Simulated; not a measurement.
## As_F (0) in a 54-atom cell of LiF (Fm-3m)

How does the lattice of LiF (Fm-3m) respond to As_F at charge 0, and which states lie at the filling edge? The model is a cell of 54 host atoms with 1 F taken out and 1 As put in.

Method: plane-wave PAW DFT, PBEsol; relaxation and single points of a defect supercell.

### Step 1. The starting structure

The cell holds 54 atoms: 27 Li, 26 F and 1 As. Its edges and angles: a = 8.499 Å, b = 8.499 Å, c = 8.499 Å, α = 60.0°, β = 60.0°, γ = 60.0°. It derives from LiF (space group Fm-3m). Nearest the centre at fractional (0.500, 0.500, 0.500): As28 at 0.00 Å, Li29 at 2.00 Å, Li35 at 2.00 Å, Li51 at 2.00 Å, Li47 at 2.00 Å, Li45 at 2.00 Å, Li33 at 2.00 Å, F12 at 2.83 Å.

As a file:

```xyz
54
Lattice="0.0000 6.0099 6.0099 6.0099 0.0000 6.0099 6.0099 6.0099 0.0000" Properties=species:S:1:pos:R:3 pbc="T T T"
Li    0.0000    0.0000    0.0000
F     2.0033    2.0033    2.0033
Li    2.0033    2.0033    0.0000
F     4.0066    4.0066    2.0033
Li    4.0066    4.0066    0.0000
F     6.0099    6.0099    2.0033
Li    2.0033    0.0000    2.0033
F     4.0066    2.0033    4.0066
Li    4.0066    2.0033    2.0033
F     6.0099    4.0066    4.0066
Li    6.0099    4.0066    2.0033
F     8.0132    6.0099    4.0066
Li    4.0066    0.0000    4.0066
F     6.0099    2.0033    6.0099
Li    6.0099    2.0033    4.0066
F     8.0132    4.0066    6.0099
Li    8.0132    4.0066    4.0066
F    10.0165    6.0099    6.0099
Li    0.0000    2.0033    2.0033
F     2.0033    4.0066    4.0066
Li    2.0033    4.0066    2.0033
F     4.0066    6.0099    4.0066
Li    4.0066    6.0099    2.0033
F     6.0099    8.0132    4.0066
Li    2.0033    2.0033    4.0066
F     4.0066    4.0066    6.0099
Li    4.0066    4.0066    4.0066
As    6.0099    6.0099    6.0099
Li    6.0099    6.0099    4.0066
F     8.0132    8.0132    6.0099
Li    4.0066    2.0033    6.0099
F     6.0099    4.0066    8.0132
Li    6.0099    4.0066    6.0099
F     8.0132    6.0099    8.0132
Li    8.0132    6.0099    6.0099
F    10.0165    8.0132    8.0132
Li    0.0000    4.0066    4.0066
F     2.0033    6.0099    6.0099
Li    2.0033    6.0099    4.0066
F     4.0066    8.0132    6.0099
Li    4.0066    8.0132    4.0066
F     6.0099   10.0165    6.0099
Li    2.0033    4.0066    6.0099
F     4.0066    6.0099    8.0132
Li    4.0066    6.0099    6.0099
F     6.0099    8.0132    8.0132
Li    6.0099    8.0132    6.0099
F     8.0132   10.0165    8.0132
Li    4.0066    4.0066    8.0132
F     6.0099    6.0099   10.0165
Li    6.0099    6.0099    8.0132
F     8.0132    8.0132   10.0165
Li    8.0132    8.0132    8.0132
F    10.0165   10.0165   10.0165
```

Screening for the image-charge correction: ε∞ = 2.09, ε0 = 9.46, from a response run on this crystal (DFPT, PBEsol) at that run's own cell.

The cell's shortest repeat is 8.5 Å.

### Step 2. Relaxing the atoms, PBEsol

Random displacements of about 0.05 Å break the site symmetry at the start, so that the relaxation can reach a distorted minimum if there is one. Forces are taken at one point at (¼, ¼, ¼).

A first try with fixed occupations did not converge (60 cycles in all, 12 s). This run has a Fermi–Dirac width of 0.01 eV.

Input file q0.relax_smeared/input.yaml:

```yaml
crystal:
  lattice:
    - [0.0, 2.00329385, 2.00329385]
    - [2.00329385, 0.0, 2.00329385]
    - [2.00329385, 2.00329385, 0.0]
  atoms:
    - { symbol: Li, position: [0.0, 0.0, 0.0] }
    - { symbol: F, position: [0.5, 0.5, 0.5] }
  supercell: [3, 3, 3]
  defects: [{ substitution: { at: 27, symbol: As } }]
basis:
  ecutwfc: 420
  xc_grid: 2
hamiltonian:
  xc: pbesol
  pseudopotentials: { kind: paw, paw: { folder: soft_1 }, xc_functional: pbe }
kpoints:
  mp_grid: { grid: [1, 1, 1], shift: [0.25, 0.25, 0.25] }
scf:
  occupations: { method: fermi_dirac, width: 0.01 }
  max_iter: 60
output:
  forces: true
  charged_corrections: { epsilon: 2.09, static_epsilon: 9.46 }
relax:
  f_tol: 0.02
  max_steps: 80
  random_displacement: { amplitude: 0.05, seed: 4797 }
checkpoint:
  write: "../q0.relax_smeared.run"
  compress: false
  write_wavefunctions: true
  write_every: 100000
```

Command:

```
$ dft run input.yaml --threads 4 --pin off --max-ram 7536MiB --backend cpu --events-out ev --progress --plain --runs-dir out
```

Numbers of over 12 decimals in the logs are rounded to 6 here.

Log:

```text
[... repeated set-up lines and file paths are left out, and long positions are rounded to six places ...]
Engine: dft, aarch64-unknown-linux-gnu
Pseudopotentials: kind: paw
Pseudopotential: Li, paw, valence charge 3, recommended cutoff 420 eV (normal), soft_1/Li.paw
Pseudopotential: F, paw, valence charge 7, recommended cutoff 420 eV (normal), soft_1/F.paw
Pseudopotential: As, paw, valence charge 15, recommended cutoff 420 eV (normal), soft_1/As.paw
Functional definition: PBEsol
  exchange = pbesol_x
  correlation = pbesol_c
Crystal: 54 atoms, lattice volume = 434.138 Å³
Basis set: ecut = 420 eV, 8441 PW (Γ), exchange–correlation on 120×120×120 points (8 copies of the dense FFT grid, shifted against one another)
Bands: 193, of which v1, the nominal top of the filled ones, is band 139 counted from 1 (138 counted from 0)
Symmetry: 1 space group operations
k-points: 1
Non-local potential: Li, projectors of the file, l = 0: 3, l = 1: 2, l = 2: 1
Non-local potential: F, projectors of the file, l = 0: 2, l = 1: 2, l = 2: 1
Non-local potential: As, projectors of the file, l = 0: 2, l = 1: 2, l = 2: 3, l = 3: 1
PAW form: soft (Blöchl's): semilocal exchange-correlation on the pseudo side does not see the compensation charge
PAW frozen core: F, regenerated for the run's functional, and the local potential with it (the file was generated under x = pbe(κ = 0.804, μ = 0.219515), c = pbe(β = 0.066725))
PAW frozen core: As, regenerated for the run's functional, and the local potential with it (the file was generated under x = pbe(κ = 0.804, μ = 0.219515), c = pbe(β = 0.066725))
PAW one-centre angular grid: Li, 110 points (default); XC on 64 Gauss nodes
PAW one-centre angular grid: F, 110 points (default); XC on 64 Gauss nodes
PAW one-centre angular grid: As, 590 points (default); XC on 64 Gauss nodes
Initial density: superposition of atomic densities (chi_scale 0.1, normalization cell, long waves 5 % of neutral atoms (reshape's long-wave potential 1.05 eV rms, cloud 1.85 Å wide))
Initial wavefunctions: pseudopotential atomic-orbital guess
Functional: x = pbesol(κ = 0.804, μ = 0.123457), c = pbesol(β = 0.046)
SCF iter   1: F=—  HF=-31205.260655 eV  |F-HF|=—  |Δ(HF+E_count)|=         —  Δρ=1.15e-1  dr2=1.18e2  ethr=3.10e-3  ⟨swp⟩=5.0  Hψ=802  notcnv=0  defer=34
preconditioner: auto → Resta (q_TF=auto, 2.533 Å⁻¹)  ε∞=3.0  [insulator: Δε(μ)=0.041 eV  Ē_g=18.279 eV  σ=0.010 eV  W_gap=0.78  n_scr=112 (ndim 8)  ℏωp=26.1 eV  f_vac=0.000  D(μ)=39.91/eV (n_scr^D=530)  ε∞_Penn≈3.0]
SCF iter   2: F=—  HF=-31179.556028 eV  |F-HF|=—  |Δ(HF+E_count)|=    2.57e1  Δρ=4.59e-2  dr2=1.23e1  ethr=3.10e-3  ⟨swp⟩=3.0  Hψ=353  notcnv=0  defer=45
SCF iter   3: F=—  HF=-31177.708375 eV  |F-HF|=—  |Δ(HF+E_count)|=    1.85e0  Δρ=3.09e-2  dr2=4.18e0  ethr=3.10e-3  ⟨swp⟩=2.0  Hψ=343  notcnv=0  defer=45
SCF iter   4: F=—  HF=-31177.186819 eV  |F-HF|=—  |Δ(HF+E_count)|=   5.22e-1  Δρ=2.61e-2  dr2=3.03e0  ethr=1.50e-3  ⟨swp⟩=2.0  Hψ=233  notcnv=0  defer=45
SCF iter   5: F=—  HF=-31177.088386 eV  |F-HF|=—  |Δ(HF+E_count)|=   9.84e-2  Δρ=1.88e-2  dr2=1.69e0  ethr=1.09e-3  ⟨swp⟩=2.0  Hψ=226  notcnv=0  defer=45
SCF iter   6: F=—  HF=-31176.996619 eV  |F-HF|=—  |Δ(HF+E_count)|=   9.18e-2  Δρ=1.90e-2  dr2=1.71e0  ethr=6.10e-4  ⟨swp⟩=3.0  Hψ=243  notcnv=0  defer=45
SCF iter   7: F=—  HF=-31176.981222 eV  |F-HF|=—  |Δ(HF+E_count)|=   1.54e-2  Δρ=1.63e-2  dr2=1.26e0  ethr=6.10e-4  ⟨swp⟩=2.0  Hψ=226  notcnv=0  defer=45
SCF iter   8: F=—  HF=-31176.967364 eV  |F-HF|=—  |Δ(HF+E_count)|=   1.39e-2  Δρ=1.63e-2  dr2=1.28e0  ethr=4.54e-4  ⟨swp⟩=1.0  Hψ=148  notcnv=0  defer=45
SCF iter   9: F=—  HF=-31176.988574 eV  |F-HF|=—  |Δ(HF+E_count)|=   2.12e-2  Δρ=2.09e-2  dr2=2.14e0  ethr=4.54e-4  ⟨swp⟩=1.0  Hψ=148  notcnv=0  defer=45
SCF iter  10: F=—  HF=-31176.910429 eV  |F-HF|=—  |Δ(HF+E_count)|=   7.81e-2  Δρ=1.12e-2  dr2=5.92e-1  ethr=4.54e-4  ⟨swp⟩=3.0  Hψ=155  notcnv=0  defer=45
SCF iter  11: F=—  HF=-31176.939060 eV  |F-HF|=—  |Δ(HF+E_count)|=   2.86e-2  Δρ=1.53e-2  dr2=1.14e0  ethr=2.13e-4  ⟨swp⟩=1.0  Hψ=148  notcnv=0  defer=45
SCF iter  12: F=—  HF=-31176.910406 eV  |F-HF|=—  |Δ(HF+E_count)|=   2.87e-2  Δρ=6.26e-3  dr2=1.97e-1  ethr=2.13e-4  ⟨swp⟩=1.0  Hψ=222  notcnv=0  defer=45
SCF iter  13: F=—  HF=-31176.900964 eV  |F-HF|=—  |Δ(HF+E_count)|=   9.44e-3  Δρ=7.69e-3  dr2=2.86e-1  ethr=7.07e-5  ⟨swp⟩=1.0  Hψ=148  notcnv=0  defer=45
SCF iter  14: F=—  HF=-31176.898132 eV  |F-HF|=—  |Δ(HF+E_count)|=   2.83e-3  Δρ=5.49e-3  dr2=1.44e-1  ethr=7.07e-5  ⟨swp⟩=1.0  Hψ=148  notcnv=0  defer=45
SCF iter  15: F=—  HF=-31176.895450 eV  |F-HF|=—  |Δ(HF+E_count)|=   2.68e-3  Δρ=1.62e-3  dr2=1.24e-2  ethr=5.17e-5  ⟨swp⟩=1.0  Hψ=148  notcnv=0  defer=45
SCF iter  16: F=—  HF=-31176.895285 eV  |F-HF|=—  |Δ(HF+E_count)|=   1.65e-4  Δρ=9.64e-4  dr2=4.59e-3  ethr=4.46e-6  ⟨swp⟩=2.0  Hψ=151  notcnv=0  defer=45
SCF iter  17: F=—  HF=-31176.895690 eV  |F-HF|=—  |Δ(HF+E_count)|=   4.05e-4  Δρ=1.17e-3  dr2=6.72e-3  ethr=1.65e-6  ⟨swp⟩=1.0  Hψ=148  notcnv=0  defer=45
SCF iter  18: F=—  HF=-31176.895641 eV  |F-HF|=—  |Δ(HF+E_count)|=   4.94e-5  Δρ=8.49e-4  dr2=3.52e-3  ethr=1.65e-6  ⟨swp⟩=1.0  Hψ=148  notcnv=0  defer=45
SCF iter  19: F=—  HF=-31176.895573 eV  |F-HF|=—  |Δ(HF+E_count)|=   6.79e-5  Δρ=3.81e-4  dr2=7.07e-4  ethr=1.27e-6  ⟨swp⟩=1.0  Hψ=148  notcnv=0  defer=45
SCF iter  20: F=—  HF=-31176.895563 eV  |F-HF|=—  |Δ(HF+E_count)|=   9.75e-6  Δρ=2.42e-4  dr2=2.89e-4  ethr=2.54e-7  ⟨swp⟩=1.0  Hψ=148  notcnv=0  defer=45
SCF iter  21: F=—  HF=-31176.895558 eV  |F-HF|=—  |Δ(HF+E_count)|=   5.84e-6  Δρ=1.06e-4  dr2=5.31e-5  ethr=1.04e-7  ⟨swp⟩=1.0  Hψ=148  notcnv=0  defer=45
SCF iter  22: F=-31176.895556 eV  HF=-31176.895556 eV  |F-HF|=2.57e-7  |Δ(HF+E_count)|=   1.06e-6  Δρ=7.90e-6  dr2=3.52e-7  ethr=3.60e-9  ⟨swp⟩=2.0  Hψ=458  notcnv=0
SCF 1 converged in 22 iterations: F = -31176.895556 eV  dr2 = 3.52e-7
  greatest PAW one-centre occupation: 1.000 electrons in one spin orbital (limit 2), on the Li atom at site 44 (counted from 0), in its partial waves of l = 0
relax step   1: F+E_penalty+E_count = -31176.89555622 eV  Δ(F+E_penalty+E_count) = +0.000e0 eV  max|allowed force component| = 3.891e0 eV/Å  Δτ_max = 0.0000 Å  (22 SCF iters, dr2 threshold 1.00e-5 eV, accepted)
[... the SCF cycles and remarks between the steps are left out from here to the last step ...]
relax step   2: F+E_penalty+E_count = -31178.96927923 eV  Δ(F+E_penalty+E_count) = -2.074e0 eV  max|allowed force component| = 2.142e0 eV/Å  Δτ_max = 0.1283 Å  (21 SCF iters, dr2 threshold 1.00e-4 eV, accepted)
relax step   3: F+E_penalty+E_count = -31180.19227128 eV  Δ(F+E_penalty+E_count) = -1.223e0 eV  max|allowed force component| = 4.310e-1 eV/Å  Δτ_max = 0.2000 Å  (14 SCF iters, dr2 threshold 1.00e-4 eV, accepted)
relax step   4: F+E_penalty+E_count = -31180.20694996 eV  Δ(F+E_penalty+E_count) = -1.468e-2 eV  max|allowed force component| = 2.512e-1 eV/Å  Δτ_max = 0.0820 Å  (18 SCF iters, dr2 threshold 1.16e-5 eV, accepted)
relax step   5: F+E_penalty+E_count = -31180.10214808 eV  Δ(F+E_penalty+E_count) = +1.048e-1 eV  max|allowed force component| = 2.530e-1 eV/Å  Δτ_max = 0.1922 Å  (14 SCF iters, dr2 threshold 3.94e-6 eV, rejected (line search))
relax step   6: F+E_penalty+E_count = -31180.24617049 eV  Δ(F+E_penalty+E_count) = -3.922e-2 eV  max|allowed force component| = 4.807e-2 eV/Å  Δτ_max = 0.0420 Å  (19 SCF iters, accepted)
SCF iter   1: F=—  HF=-31180.265245 eV  |F-HF|=—  |Δ(HF+E_count)|=         —  Δρ=1.16e-2  dr2=6.74e-1  ethr=6.71e-4  ⟨swp⟩=4.0  Hψ=396  notcnv=0  defer=26
SCF iter   2: F=—  HF=-31180.507804 eV  |F-HF|=—  |Δ(HF+E_count)|=   2.43e-1  Δρ=1.91e-2  dr2=1.77e0  ethr=2.43e-4  ⟨swp⟩=2.0  Hψ=309  notcnv=0  defer=45  recentre
SCF iter   3: F=—  HF=-31180.290393 eV  |F-HF|=—  |Δ(HF+E_count)|=   2.17e-1  Δρ=1.47e-2  dr2=1.08e0  ethr=2.43e-4  ⟨swp⟩=2.0  Hψ=235  notcnv=0  defer=45
SCF iter   4: F=—  HF=-31180.249946 eV  |F-HF|=—  |Δ(HF+E_count)|=   4.04e-2  Δρ=1.77e-3  dr2=1.02e-2  ethr=2.43e-4  ⟨swp⟩=1.0  Hψ=148  notcnv=0  defer=45
SCF iter   5: F=—  HF=-31180.272597 eV  |F-HF|=—  |Δ(HF+E_count)|=   2.27e-2  Δρ=1.21e-2  dr2=7.57e-1  ethr=3.67e-6  ⟨swp⟩=2.0  Hψ=238  notcnv=0  defer=45
SCF iter   6: F=—  HF=-31180.263902 eV  |F-HF|=—  |Δ(HF+E_count)|=   8.70e-3  Δρ=1.03e-2  dr2=5.40e-1  ethr=3.67e-6  ⟨swp⟩=2.0  Hψ=303  notcnv=0  defer=45
SCF iter   7: F=—  HF=-31180.257406 eV  |F-HF|=—  |Δ(HF+E_count)|=   6.50e-3  Δρ=7.82e-3  dr2=3.15e-1  ethr=3.67e-6  ⟨swp⟩=2.0  Hψ=228  notcnv=0  defer=45
SCF iter   8: F=—  HF=-31180.251238 eV  |F-HF|=—  |Δ(HF+E_count)|=   6.17e-3  Δρ=2.38e-3  dr2=2.97e-2  ethr=3.67e-6  ⟨swp⟩=2.0  Hψ=149  notcnv=0  defer=45
SCF iter   9: F=—  HF=-31180.260887 eV  |F-HF|=—  |Δ(HF+E_count)|=   9.65e-3  Δρ=9.30e-3  dr2=4.42e-1  ethr=3.67e-6  ⟨swp⟩=2.0  Hψ=230  notcnv=0  defer=45  recentre
SCF iter  10: F=—  HF=-31180.250747 eV  |F-HF|=—  |Δ(HF+E_count)|=   1.01e-2  Δρ=8.45e-4  dr2=3.55e-3  ethr=3.67e-6  ⟨swp⟩=2.0  Hψ=234  notcnv=0  defer=45
SCF iter  11: F=—  HF=-31180.250650 eV  |F-HF|=—  |Δ(HF+E_count)|=   9.73e-5  Δρ=1.60e-4  dr2=1.60e-4  ethr=1.28e-6  ⟨swp⟩=1.0  Hψ=148  notcnv=0  defer=45
SCF iter  12: F=—  HF=-31180.250621 eV  |F-HF|=—  |Δ(HF+E_count)|=   2.95e-5  Δρ=7.83e-5  dr2=3.90e-5  ethr=5.76e-8  ⟨swp⟩=1.0  Hψ=148  notcnv=0  defer=45
SCF iter  13: F=—  HF=-31180.250931 eV  |F-HF|=—  |Δ(HF+E_count)|=   3.10e-4  Δρ=7.32e-5  dr2=2.55e-5  ethr=1.40e-8  ⟨swp⟩=1.0  Hψ=148  notcnv=0  defer=45
SCF iter  14: F=—  HF=-31180.250930 eV  |F-HF|=—  |Δ(HF+E_count)|=   1.77e-7  Δρ=5.56e-5  dr2=1.56e-5  ethr=9.17e-9  ⟨swp⟩=1.0  Hψ=148  notcnv=0  defer=45
SCF iter  15: F=—  HF=-31180.250930 eV  |F-HF|=—  |Δ(HF+E_count)|=   4.46e-7  Δρ=1.80e-5  dr2=1.79e-6  ethr=5.60e-9  ⟨swp⟩=1.0  Hψ=148  notcnv=0  defer=45
SCF iter  16: F=—  HF=-31180.250930 eV  |F-HF|=—  |Δ(HF+E_count)|=   5.79e-8  Δρ=8.56e-6  dr2=4.30e-7  ethr=6.43e-10  ⟨swp⟩=1.0  Hψ=148  notcnv=0  defer=45
SCF iter  17: F=—  HF=-31180.250930 eV  |F-HF|=—  |Δ(HF+E_count)|=   1.00e-8  Δρ=7.01e-6  dr2=2.57e-7  ethr=1.55e-10  ⟨swp⟩=1.0  Hψ=148  notcnv=0  defer=45
SCF iter  18: F=-31180.250930 eV  HF=-31180.250930 eV  |F-HF|=4.98e-9  |Δ(HF+E_count)|=   5.61e-9  Δρ=1.18e-6  dr2=7.33e-9  ethr=3.60e-11  ⟨swp⟩=2.0  Hψ=456  notcnv=0
SCF 7 converged in 18 iterations: F = -31180.250930 eV  dr2 = 7.33e-9
relax step   7: F+E_penalty+E_count = -31180.25092997 eV  Δ(F+E_penalty+E_count) = -4.759e-3 eV  max|allowed force component| = 1.524e-2 eV/Å  Δτ_max = 0.0350 Å  (18 SCF iters, accepted)
NSCF: frozen V_eff on 1 k-points
the band table was solved once a step of the walk had ended and its energy, with any forces and stress, was formed, with the checks that follow a solve (843 applications of the Hamiltonian). They found nothing against the state; [...]
SCF converged after 18 iterations
Free energy (F): -31180.250930 eV
Harris-Foulkes:  -31180.250930 eV  (|F-HF|=4.98e-9)
Internal energy: -31180.223207 eV  (E = F + TS)
E sigma→0 (E₀):  -31180.237069 eV
Entropy (-TS):   -0.027722 eV (-0.513 meV/atom)
Fermi energy:    5.995000 eV
--- Per-component energies (eV) ---
  E_band       = -3268.824117
  E_kinetic    = 5741.626146
  E_local      = -18675.064999  (includes V_loc(G=0)·N_el)
  E_nonlocal   = 1363.868833
  E_hartree    = 6865.247701
  E_xc         = -2316.200148
  E_vxc        = -2975.838881  (∫ρ·V_xc dr)
  E_paw        = -7738.171618  (= ΣΔE_a)
  E_vpaw       = -2453.937136  (= ΣTr[D̂ρ^β])
  E_aug_tail   = 0.025653  (compensation charges beyond the density's cutoff)
  E_ewald      = -16423.624713
  E_core_change = 2.069939  (= ΣΔE_core)
  E_smearing   = -0.027722  (= −TS)
  E_closure    = -0.000000  (closes the sum)
  Σ components = -31180.250930   (vs F -31180.250930, Δ=0.00e0)
--- Forces (eV/Å), atoms counted from 1 ---
  atom   1  Li    -0.00098176     0.00025698    -0.00131723
  atom   2  F      0.00051540    -0.00264426     0.00082840
  [... 7 atoms left out ...]
  atom  10  F     -0.00618198     0.00924797     0.00988256
  [... 13 atoms left out ...]
  atom  24  F      0.00202256     0.01096730    -0.00952295
  [... 3 atoms left out ...]
  atom  28  As     0.00085655    -0.00083287     0.00213135
  atom  29  Li     0.00937861     0.01143125     0.00991426
  [... 2 atoms left out ...]
  atom  32  F     -0.00112583    -0.00924761     0.00925696
  atom  33  Li     0.01399893     0.01394680     0.01205754
  [... 1 atom left out ...]
  atom  35  Li    -0.01187565    -0.01524409    -0.00933843
  [... 9 atoms left out ...]
  atom  45  Li     0.01156623     0.01141664     0.00894857
  [... 1 atom left out ...]
  atom  47  Li    -0.01378446    -0.01509954    -0.01201968
  [... 3 atoms left out ...]
  atom  51  Li    -0.00948007    -0.01397686    -0.01177109
  [... 3 atoms left out ...]
  max |Σ_I F_I| component: 4.95e-6 eV/Å
--- Band table (eV) ---
  k-point 0: bands = ["-38.7475", "-38.7274", "-38.7172", "-38.6998", [... 185 left out ...] "18.5553", "18.8021", "19.1030", "19.1089"]
--- Relaxed structure (7 steps of the walk, 6 accepted, 0 SCFs on fresh bases) ---
  F+E_penalty+E_count = -31180.25092997 eV   max|allowed force component| = 1.524e-2 eV/Å
  atoms:
    - { symbol: Li, position: [0.000487, -0.000626, 0.000404] }
    - { symbol: F, position: [0.166340, 0.165026, 0.166342] }
    [... 7 atoms left out ...]
    - { symbol: F, position: [0.153085, 0.497980, 0.499112] }
    [... 13 atoms left out ...]
    - { symbol: F, position: [0.500417, 0.159982, 0.839784] }
    [... 3 atoms left out ...]
    - { symbol: As, position: [0.500484, 0.499331, 0.500485] }
    - { symbol: Li, position: [0.310165, 0.309704, 0.672509] }
    [... 2 atoms left out ...]
    - { symbol: F, position: [0.500491, 0.838782, 0.160939] }
    - { symbol: Li, position: [0.310786, 0.670721, 0.310159] }
    [... 1 atom left out ...]
    - { symbol: Li, position: [0.328674, 0.688859, 0.690963] }
    [... 9 atoms left out ...]
    - { symbol: Li, position: [0.672531, 0.309849, 0.309929] }
    [... 1 atom left out ...]
    - { symbol: Li, position: [0.690380, 0.328025, 0.690626] }
    [... 3 atoms left out ...]
    - { symbol: Li, position: [0.690927, 0.688937, 0.328390] }
    [... 3 atoms left out ...]
```

Wall time 38 s (4 threads of Arm Neoverse V2, shared host); peak memory 0.84 GiB.

Relaxation path:

```tsv
step	energy less that of the first step (eV)	largest force component (eV/Å)
1	0.0000	3.8909
2	-2.0737	2.1417
3	-3.2967	0.4310
4	-3.3114	0.2512
5	-3.2066	0.2530
6	-3.3506	0.0481
7	-3.3554	0.0152
```

Relaxation step 5 was tried and not accepted.

The atoms that moved most (Å, from the sites as typed, ahead of the random displacement, the mean shift of all atoms taken out):

```tsv
atom	dx	dy	dz	length
Li47	0.113	0.281	0.111	0.323
Li33	-0.114	-0.280	-0.110	0.322
Li35	0.281	0.113	0.106	0.321
Li51	0.106	0.111	0.280	0.319
Li45	-0.280	-0.111	-0.105	0.319
Li29	-0.106	-0.110	-0.280	0.319
F30	0.094	0.094	0.017	0.134
F26	-0.094	-0.093	-0.016	0.133
```

The largest force component ends at 0.0152 eV/Å, within the tolerance of 0.02 eV/Å. The energy fell by 3.36 eV, counted from the randomly displaced start.

Neighbours of As28 at the end:

```tsv
atom	distance (Å)
Li29	2.289
Li35	2.289
Li45	2.289
Li51	2.289
Li33	2.289
Li47	2.290
F40	2.882
F16	2.883
F24	2.884
F32	2.885
F44	2.887
F12	2.887
```

[end of part 1 of 2]

[Logs are printed without paths, hosts, clocks, repeated set-up lines and the standing remarks that a program may print on its own settings, such as how far it seeks lower states.]

[Hosts, paths, dates, database ids (printed as entryN), source tags and the programs' standing remarks are cut or masked in the printed files.]

[A defect's name tells the site on which it was built; relaxed atoms can leave that site.]

[For some hosts the program warned that the k-mesh of the response run may be too coarse for force constants and the static dielectric constant; such warnings are not shown here.]
